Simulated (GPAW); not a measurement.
KBr (Pm-3m), treated twice.

The structure is cubic, space group Pm-3m (No. 221). The conventional cell has a = 4.043 Å, b = 4.043 Å, c = 4.043 Å, α = 90.00°, β = 90.00°, γ = 90.00°. Nearest to K lie 8 Br at 3.50 Å. Nearest to Br lie 8 K at 3.50 Å. Farther neighbours and most contacts between anions are not listed.

```cif
data_structure
_symmetry_space_group_name_H-M 'P 1'
_symmetry_Int_Tables_number 1
_cell_length_a 4.0435
_cell_length_b 4.0435
_cell_length_c 4.0435
_cell_angle_alpha 90.000
_cell_angle_beta 90.000
_cell_angle_gamma 90.000
_cell_volume 66.11
loop_
_atom_site_label
_atom_site_type_symbol
_atom_site_fract_x
_atom_site_fract_y
_atom_site_fract_z
_atom_site_occupancy
K1 K 0.00000 0.00000 0.00000 1
Br2 Br 0.50000 0.50000 0.50000 1
```

The cell and positions are those that the Materials Project relaxed with its own functionals (PBE, PBE+U or r2SCAN), kept fixed. This is not the form that KBr usually takes at ambient conditions.

The first (GPAW, G0W0 on LDA, PAW, 4×4×4 mesh, 150 bands, screening to 100 eV, Godby-Needs plasmon pole) moved the gap on the mesh from 3.48 eV to 5.92 eV.

**Question.** What gap does the second give (GPAW, G0W0 on LDA, PAW, 4×4×4 mesh, 150 bands, screening to 100 eV, multipole)?

5.88 eV, that is −0.03 eV from the first. These two treatments agree here; that need not hold for other pole counts or grids.

These stock PAW sets were not made for GW; the filled d or f shell of Br lies in the frozen core, which bears on start and correction.

In the G0W0 run levels were corrected at 2 k points alone, so a gap called «on the mesh» is the least over those, and an edge elsewhere would be missed.

Wall times in the study that this comes from, which may hold more runs than are used here (GPAW, LDA, KBr, 2 atoms, k-mesh 4×4×4, cutoff 450 eV), all on 4 MPI ranks of Arm Neoverse V2, shared host:

| run | bands | screening cutoff | frequencies | wall time |
| --- | --- | --- | --- | --- |
| states at fixed density | 160 | – | – | 11 s |
| G0W0 | 150 | 100 eV | plasmon pole | 24 s |
| G0W0 | 150 | 100 eV | – | 48 s |

Each time is that of one step. Some steps read the files of earlier runs, which need not all be listed here.

[Paths, hosts, dates, memory and timing lines, banners, echoed tables and standing remarks are left out of the program output.]

[Logs are printed without paths, hosts, clocks, repeated set-up lines and the standing remarks that a program may print on its own settings, such as how far it seeks lower states.]

[Runs of the session that timed out or met a known fault of the program may be left out.]

[Hosts, paths, dates, database ids (printed as entryN), source tags and the programs' standing remarks are cut or masked in the printed files.]
